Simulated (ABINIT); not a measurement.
# Beyond one shot: BN (R3m), part 3 of 3

Aim: iterate the self-energy on BN (R3m) and follow the gap from cycle to cycle.

ABINIT 10.8.3; LDA and many-body steps on it, plane waves. Known limits of the many-body steps: not at the basis limit.

So far. Step 7 (evGW0, cycle 3): Against the cycle before, the gap moves by −0.001 eV. Step 10 (evGW, cycle 1): Against G0W0 in ABINIT (6×6×6 mesh, 16 bands, screening to 106.1 eV, Godby-Needs plasmon pole), the gap moves by +0.697 eV.

### Step 12. Screening, 6×6×6 mesh, 16 bands, screening to 106.1 eV

This step: RPA screening on LDA from quasiparticle energies, plane waves, norm-conserving pseudopotentials.

run.abi reads:

```
acell 3*1.0 Angstrom
rprim 
  1.251121783212 0.722335498301 3.372934403305
  -1.251121783212 0.722335498301 3.372934403305
  -0.000000000000 -1.444670996678 3.372934403289
ntypat 2
znucl 5 7
natom 2
typat 1 2
xred 
  0.999671200000 0.999671200000 0.999671200000
  0.332761800000 0.332761800000 0.332761800000
pp_dirpath "pseudos"
pseudos "B.upf, N.upf"
ecut 36
ngkpt 6 6 6
nshiftk 1
shiftk 0 0 0
kptopt 1
chksymbreak 0
istwfk *1
occopt 1
irdwfk 1
optdriver 3
nband 16
ecuteps 3.9
inclvkb 2
awtr 1
symchi 1
irdqps 1
gwcalctyp 10
nqptdm 31
qptdm 
  0.1666666667 0.0000000000 0.0000000000
  0.3333333333 0.0000000000 0.0000000000
  0.5000000000 0.0000000000 0.0000000000
  0.1666666667 0.1666666667 0.0000000000
  0.3333333333 0.1666666667 0.0000000000
  0.5000000000 0.1666666667 0.0000000000
  -0.3333333333 0.1666666667 0.0000000000
  -0.1666666667 0.1666666667 0.0000000000
  0.3333333333 0.3333333333 0.0000000000
  0.5000000000 0.3333333333 0.0000000000
  -0.3333333333 0.3333333333 0.0000000000
  0.5000000000 0.5000000000 0.0000000000
  0.1666666667 0.1666666667 0.1666666667
  0.3333333333 0.1666666667 0.1666666667
  0.5000000000 0.1666666667 0.1666666667
  -0.3333333333 0.1666666667 0.1666666667
  -0.1666666667 0.1666666667 0.1666666667
  0.3333333333 0.3333333333 0.1666666667
  0.5000000000 0.3333333333 0.1666666667
  -0.3333333333 0.3333333333 0.1666666667
  -0.1666666667 0.3333333333 0.1666666667
  0.5000000000 0.5000000000 0.1666666667
  -0.3333333333 0.5000000000 0.1666666667
  -0.1666666667 0.5000000000 0.1666666667
  -0.3333333333 -0.3333333333 0.1666666667
  0.3333333333 0.3333333333 0.3333333333
  0.5000000000 0.3333333333 0.3333333333
  -0.3333333333 0.3333333333 0.3333333333
  0.5000000000 0.5000000000 0.3333333333
  -0.3333333333 0.5000000000 0.3333333333
  0.5000000000 0.5000000000 0.5000000000
indata_prefix "in"
outdata_prefix "out"
tmpdata_prefix "tmp"
```

mrgscr.stdin reads:

```
2
merged
q0_SCR
out_SCR
1
```

The run is started by

```sh
> OMP_NUM_THREADS=1 mpirun -n 4 abinit run.abi > log; mrgscr < mrgscr.stdin
```

Numbers of over 12 decimals in the logs are rounded to 6 here.

Output:

```text
.Version 10.8.3 of ABINIT. v10.8.2 released Aug 2026.

 Symmetries : space group R3 m (#160); Bravais hR (rhombohedral)
[... echo of the input left out ...]
== DATASET  1 ==================================================================
-   mpi_nproc: 4, omp_nthreads: 1 (-1 if OMP is not activated)

--- !DatasetInfo
iteration_state: {dtset: 1, }
dimensions: {natom: 2, nkpt: 32, mband: 16, nsppol: 1, nspinor: 1, nspden: 1, mpw: 1289, }
cutoff_energies: {ecut:  36.0, pawecutdg:  -1.0, }
[...]
q-point number  1        q = ( 0.166667, 0.000000, 0.000000) [r.l.u.]
--------------------------------------------------------------------------------
[... chi0 elements left out ...]
  Average fulfillment of the sum rule on Im[epsilon] for q-point    2 :     89.90  [%]

--------------------------------------------------------------------------------
  q-point number  2        q = ( 0.333333, 0.000000, 0.000000) [r.l.u.]
--------------------------------------------------------------------------------
[... chi0 elements left out ...]
  Average fulfillment of the sum rule on Im[epsilon] for q-point    3 :     68.56  [%]

 [... 29 further q-points ...]
```

It took 8.8 s on 4 MPI ranks of Arm Neoverse V2, shared host; peak memory 0.51 GiB; 35 s of CPU time.

Numbers from this step:

| Item | Value |
| --- | --- |
| plasma frequency | 24.56 eV |
| plane waves in the screening matrix | 41 |

This screening reads the quasiparticle levels of the cycle before.

### Step 13. evGW, cycle 2

This step: evGW on LDA, plane waves, norm-conserving pseudopotentials.

run.abi: that of step 12 with these lines changed.

```diff
@@ -23,12 +23,10 @@
 irdwfk 1
-optdriver 3
+optdriver 4
 nband 16
-ecuteps 3.9
-inclvkb 2
-awtr 1
-symchi 1
-irdqps 1
 gwcalctyp 10
-nqptdm 31
-qptdm 
+ecutsigx 36
+symsigma 1
+nkptgw 32
+kptgw 
+  0.0000000000 0.0000000000 0.0000000000
   0.1666666667 0.0000000000 0.0000000000
@@ -64,2 +62,39 @@
   0.5000000000 0.5000000000 0.5000000000
+bdgw 
+  1 8
+  1 8
+  1 8
+  1 8
+  1 8
+  1 8
+  1 8
+  1 8
+  1 8
+  1 8
+  1 8
+  1 8
+  1 8
+  1 8
+  1 8
+  1 8
+  1 8
+  1 8
+  1 8
+  1 8
+  1 8
+  1 8
+  1 8
+  1 8
+  1 8
+  1 8
+  1 8
+  1 8
+  1 8
+  1 8
+  1 8
+  1 8
+ecuteps 3.9
+irdscr 1
+ppmodel 1
+irdqps 1
 indata_prefix "in"
```

The run is started by

```sh
> OMP_NUM_THREADS=1 mpirun -n 4 abinit run.abi > log
```

Output:

```text
.Version 10.8.3 of ABINIT. v10.8.2 released Aug 2026.

 Symmetries : space group R3 m (#160); Bravais hR (rhombohedral)
[... echo of the input left out ...]
== DATASET  1 ==================================================================
-   mpi_nproc: 4, omp_nthreads: 1 (-1 if OMP is not activated)

--- !DatasetInfo
iteration_state: {dtset: 1, }
dimensions: {natom: 2, nkpt: 32, mband: 16, nsppol: 1, nspinor: 1, nspden: 1, mpw: 1289, }
cutoff_energies: {ecut:  36.0, pawecutdg:  -1.0, }
[...]
.  kptgw no:  3; Maximum DeltaE = (  -0.055   0.000) for band index:  2
[...]
.  kptgw no: 31; Maximum DeltaE = (  -0.054   0.000) for band index:  2
.  kptgw no: 32; Maximum DeltaE = (  -0.047  -0.000) for band index:  3

== END DATASET(S) ==============================================================
================================================================================

 -outvars: echo values of variables after computation  --------
           etotal      0.0000000000E+00
            nband          16
             nkpt          32
          spgroup         160
 [... the other variables as echoed above ...]

 Calculation completed.
```

Elapsed: 50 s, on 4 MPI ranks; peak memory 1.5 GiB.

Numbers from this step:

```yaml
quasiparticle_gap_on_the_mesh: 6.560 eV
gap_of_the_density_functional_on_the_mesh: 4.132 eV
k_of_the_valence_top: -0.3333, 0.3333, 0
k_of_the_conduction_bottom: 0.5, 0.5, 0
least_direct_quasiparticle_gap_on_the_computed_points: 7.16 eV
```

Against the cycle before, the gap moves by +0.070 eV.

### Step 14. Screening, 6×6×6 mesh, 16 bands, screening to 106.1 eV

This step: RPA screening on LDA, plane waves, norm-conserving pseudopotentials.

run.abi reads:

```
acell 3*1.0 Angstrom
rprim 
  1.251121783212 0.722335498301 3.372934403305
  -1.251121783212 0.722335498301 3.372934403305
  -0.000000000000 -1.444670996678 3.372934403289
ntypat 2
znucl 5 7
natom 2
typat 1 2
xred 
  0.999671200000 0.999671200000 0.999671200000
  0.332761800000 0.332761800000 0.332761800000
pp_dirpath "pseudos"
pseudos "B.upf, N.upf"
ecut 36
ngkpt 6 6 6
nshiftk 1
shiftk 0 0 0
kptopt 1
chksymbreak 0
istwfk *1
occopt 1
irdwfk 1
optdriver 3
nband 16
ecuteps 3.9
inclvkb 2
awtr 1
symchi 1
gwcalctyp 10
mbpt_sciss 3.078 eV
nqptdm 1
qptdm 
  0 0 0
indata_prefix "in"
outdata_prefix "out"
tmpdata_prefix "tmp"
```

Output:

```text
.Version 10.8.3 of ABINIT. v10.8.2 released Aug 2026.

 Symmetries : space group R3 m (#160); Bravais hR (rhombohedral)
[... echo of the input left out ...]
== DATASET  1 ==================================================================
-   mpi_nproc: 4, omp_nthreads: 1 (-1 if OMP is not activated)

--- !DatasetInfo
iteration_state: {dtset: 1, }
dimensions: {natom: 2, nkpt: 32, mband: 16, nsppol: 1, nspinor: 1, nspden: 1, mpw: 1289, }
cutoff_energies: {ecut:  36.0, pawecutdg:  -1.0, }
[...]
[... chi0 elements left out ...]
 For q-point:  0.000010 0.000020 0.000030
  dielectric constant =   3.1398
  dielectric constant without local fields =   3.3497

  Average fulfillment of the sum rule on Im[epsilon] for q-point    1 :     39.79  [%]
[... wings left out ...]
== END DATASET(S) ==============================================================
================================================================================

 -outvars: echo values of variables after computation  --------
           etotal      0.0000000000E+00
            nband          16
             nkpt          32
          spgroup         160
 [... the other variables as echoed above ...]

 Calculation completed.
```

Elapsed: 1.8 s, on 4 MPI ranks; peak memory 0.13 GiB.

This step gave:

```
ε∞ with local fields, on this mesh, along the program's q direction : 3.140
the same without local fields                                       : 3.350
plasma frequency                                                    : 24.56 eV
plane waves in the screening matrix                                 : 41
```

This screening uses the functional's bands under a rigid shift, the mean opening of the cycle before.

### Step 15. Screening, 6×6×6 mesh, 16 bands, screening to 106.1 eV

This step: RPA screening on LDA from quasiparticle energies, plane waves, norm-conserving pseudopotentials.

run.abi: that of step 14 with these lines changed.

```diff
@@ -29,7 +29,37 @@
 symchi 1
+irdqps 1
 gwcalctyp 10
-mbpt_sciss 3.078 eV
-nqptdm 1
+nqptdm 31
 qptdm 
-  0 0 0
+  0.1666666667 0.0000000000 0.0000000000
+  0.3333333333 0.0000000000 0.0000000000
+  0.5000000000 0.0000000000 0.0000000000
+  0.1666666667 0.1666666667 0.0000000000
+  0.3333333333 0.1666666667 0.0000000000
+  0.5000000000 0.1666666667 0.0000000000
+  -0.3333333333 0.1666666667 0.0000000000
+  -0.1666666667 0.1666666667 0.0000000000
+  0.3333333333 0.3333333333 0.0000000000
+  0.5000000000 0.3333333333 0.0000000000
+  -0.3333333333 0.3333333333 0.0000000000
+  0.5000000000 0.5000000000 0.0000000000
+  0.1666666667 0.1666666667 0.1666666667
+  0.3333333333 0.1666666667 0.1666666667
+  0.5000000000 0.1666666667 0.1666666667
+  -0.3333333333 0.1666666667 0.1666666667
+  -0.1666666667 0.1666666667 0.1666666667
+  0.3333333333 0.3333333333 0.1666666667
+  0.5000000000 0.3333333333 0.1666666667
+  -0.3333333333 0.3333333333 0.1666666667
+  -0.1666666667 0.3333333333 0.1666666667
+  0.5000000000 0.5000000000 0.1666666667
+  -0.3333333333 0.5000000000 0.1666666667
+  -0.1666666667 0.5000000000 0.1666666667
+  -0.3333333333 -0.3333333333 0.1666666667
+  0.3333333333 0.3333333333 0.3333333333
+  0.5000000000 0.3333333333 0.3333333333
+  -0.3333333333 0.3333333333 0.3333333333
+  0.5000000000 0.5000000000 0.3333333333
+  -0.3333333333 0.5000000000 0.3333333333
+  0.5000000000 0.5000000000 0.5000000000
 indata_prefix "in"
```

mrgscr.stdin is that of step 12.

The run is started by

```sh
> OMP_NUM_THREADS=1 mpirun -n 4 abinit run.abi > log; mrgscr < mrgscr.stdin
```

Output:

```text
.Version 10.8.3 of ABINIT. v10.8.2 released Aug 2026.

 Symmetries : space group R3 m (#160); Bravais hR (rhombohedral)
[... echo of the input left out ...]
== DATASET  1 ==================================================================
-   mpi_nproc: 4, omp_nthreads: 1 (-1 if OMP is not activated)

--- !DatasetInfo
iteration_state: {dtset: 1, }
dimensions: {natom: 2, nkpt: 32, mband: 16, nsppol: 1, nspinor: 1, nspden: 1, mpw: 1289, }
cutoff_energies: {ecut:  36.0, pawecutdg:  -1.0, }
[...]
q-point number  1        q = ( 0.166667, 0.000000, 0.000000) [r.l.u.]
--------------------------------------------------------------------------------
[... chi0 elements left out ...]
  Average fulfillment of the sum rule on Im[epsilon] for q-point    2 :     90.33  [%]

--------------------------------------------------------------------------------
  q-point number  2        q = ( 0.333333, 0.000000, 0.000000) [r.l.u.]
--------------------------------------------------------------------------------
[... chi0 elements left out ...]
  Average fulfillment of the sum rule on Im[epsilon] for q-point    3 :     68.82  [%]

 [... 29 further q-points ...]
```

It took 8.9 s on 4 MPI ranks; peak memory 0.51 GiB.

This step gave:

- plasma frequency: 24.56 eV
- plane waves in the screening matrix: 41

This screening reads the quasiparticle levels of the cycle before.

### Step 16. evGW, cycle 3

This step: evGW on LDA, plane waves, norm-conserving pseudopotentials.

run.abi: that of step 15 with these lines changed.

```diff
@@ -23,12 +23,10 @@
 irdwfk 1
-optdriver 3
+optdriver 4
 nband 16
-ecuteps 3.9
-inclvkb 2
-awtr 1
-symchi 1
-irdqps 1
 gwcalctyp 10
-nqptdm 31
-qptdm 
+ecutsigx 36
+symsigma 1
+nkptgw 32
+kptgw 
+  0.0000000000 0.0000000000 0.0000000000
   0.1666666667 0.0000000000 0.0000000000
@@ -64,2 +62,39 @@
   0.5000000000 0.5000000000 0.5000000000
+bdgw 
+  1 8
+  1 8
+  1 8
+  1 8
+  1 8
+  1 8
+  1 8
+  1 8
+  1 8
+  1 8
+  1 8
+  1 8
+  1 8
+  1 8
+  1 8
+  1 8
+  1 8
+  1 8
+  1 8
+  1 8
+  1 8
+  1 8
+  1 8
+  1 8
+  1 8
+  1 8
+  1 8
+  1 8
+  1 8
+  1 8
+  1 8
+  1 8
+ecuteps 3.9
+irdscr 1
+ppmodel 1
+irdqps 1
 indata_prefix "in"
```

The run is started by

```sh
> OMP_NUM_THREADS=1 mpirun -n 4 abinit run.abi > log
```

Output:

```text
.Version 10.8.3 of ABINIT. v10.8.2 released Aug 2026.

 Symmetries : space group R3 m (#160); Bravais hR (rhombohedral)
[... echo of the input left out ...]
== DATASET  1 ==================================================================
-   mpi_nproc: 4, omp_nthreads: 1 (-1 if OMP is not activated)

--- !DatasetInfo
iteration_state: {dtset: 1, }
dimensions: {natom: 2, nkpt: 32, mband: 16, nsppol: 1, nspinor: 1, nspden: 1, mpw: 1289, }
cutoff_energies: {ecut:  36.0, pawecutdg:  -1.0, }
[...]
.  kptgw no:  3; Maximum DeltaE = (  -0.018   0.003) for band index:  1
[...]
.  kptgw no: 31; Maximum DeltaE = (  -0.012   0.001) for band index:  1
.  kptgw no: 32; Maximum DeltaE = (  -0.033  -0.004) for band index:  1

== END DATASET(S) ==============================================================
================================================================================

 -outvars: echo values of variables after computation  --------
           etotal      0.0000000000E+00
            nband          16
             nkpt          32
          spgroup         160
 [... the other variables as echoed above ...]

 Calculation completed.
```

Elapsed: 52 s, on 4 MPI ranks; peak memory 1.5 GiB.

Numbers from this step:

```
quasiparticle gap on the mesh                         : 6.570 eV
gap of the density functional on the mesh             : 4.132 eV
k of the valence top                                  : -0.3333, 0.3333, 0
k of the conduction bottom                            : 0.5, 0.5, 0
least direct quasiparticle gap on the computed points : 7.170 eV
```

Against the cycle before, the gap moves by +0.010 eV.

### Step 17. Side by side

Times are wall times on 4 MPI ranks of Arm Neoverse V2, shared host, good to a factor of about two. A run's time includes the screening step that it read.

| run | mesh | bands | screening cutoff (eV) | DFT gap (eV) | gap on the mesh (eV) | direct (eV) | ε∞ used | time |
| --- | --- | --- | --- | --- | --- | --- | --- | --- |
| G0W0 | 6×6×6 | 16 | 106.1 | 4.132 | 5.793 | 6.340 | 3.88 | 12 s |
| evGW0, cycle 1 | 6×6×6 | 16 | 106.1 | 4.132 | 6.126 | 6.706 | 3.88 | 59 s |
| evGW0, cycle 2 | 6×6×6 | 16 | 106.1 | 4.132 | 6.030 | 6.597 | 3.88 | 59 s |
| evGW0, cycle 3 | 6×6×6 | 16 | 106.1 | 4.132 | 6.029 | 6.597 | 3.88 | 59 s |
| evGW, cycle 1 | 6×6×6 | 16 | 106.1 | 4.132 | 6.490 | 7.087 | 3.25 | 61 s |
| evGW, cycle 2 | 6×6×6 | 16 | 106.1 | 4.132 | 6.560 | 7.160 | 3.15 | 61 s |
| evGW, cycle 3 | 6×6×6 | 16 | 106.1 | 4.132 | 6.570 | 7.170 | 3.14 | 62 s |

### Step 18. What came out

| Quantity | Value |
| --- | --- |
| G0W0 | 5.793 eV |
| evGW0, cycle 1 | 6.126 eV |
| evGW0, cycle 2 | 6.030 eV |
| evGW0, cycle 3 | 6.029 eV |
| evGW, cycle 1 | 6.490 eV |
| evGW, cycle 2 | 6.560 eV |
| evGW, cycle 3 | 6.570 eV |
| known limits | not at the basis limit |

What this shows: Only the bands that the input lists are updated; the others, empty or deep, keep the functional's energies or take a rigid shift. The evGW loop starts from the last levels of evGW0, so its cycles and time come on top of those. evGW0 ends at 6.03 eV, +0.24 eV from G0W0, after 3 cycles that took 2.5 min beside the first screening; the last moved the gap by 0.001 eV. evGW ends at 6.57 eV, +0.78 eV from G0W0, after 3 cycles that took 3.1 min beside the first screening; the last moved the gap by 0.010 eV. The first cycle of evGW0 takes the full correction, without the factor Z, so it overshoots the one-shot value. Bands and cutoff are finite, so the gap is not at the basis limit. The miss can reach some tenths of an eV and take either sign; the mesh is an error of its own. A denser mesh or path gives a starting gap of 4.08 eV: the GW mesh misses a band edge, so its gaps are not the fundamental one. In the updated screening the q = 0 part is built from Kohn-Sham bands under a rigid shift, the other q from the quasiparticle levels.

[Paths, hosts, dates, memory and timing lines, banners, echoed tables and standing remarks are left out of the program output.]

[Logs are printed without paths, hosts, clocks, repeated set-up lines and the standing remarks that a program may print on its own settings, such as how far it seeks lower states.]

[Runs of the session that timed out or met a known fault of the program may be left out.]

[Hosts, paths, dates, database ids (printed as entryN), source tags and the programs' standing remarks are cut or masked in the printed files.]

[G0W0 gaps are taken among the corrected bands and points alone; a level outside them can change the order at an edge.]

[Where the unnamed code stands beside ABINIT at settings called matched, ABINIT's density can come from a denser mesh and the files from another edition; pairs whose starting gaps differed by over 0.03 eV were left out, so agreement reads better than it is.]
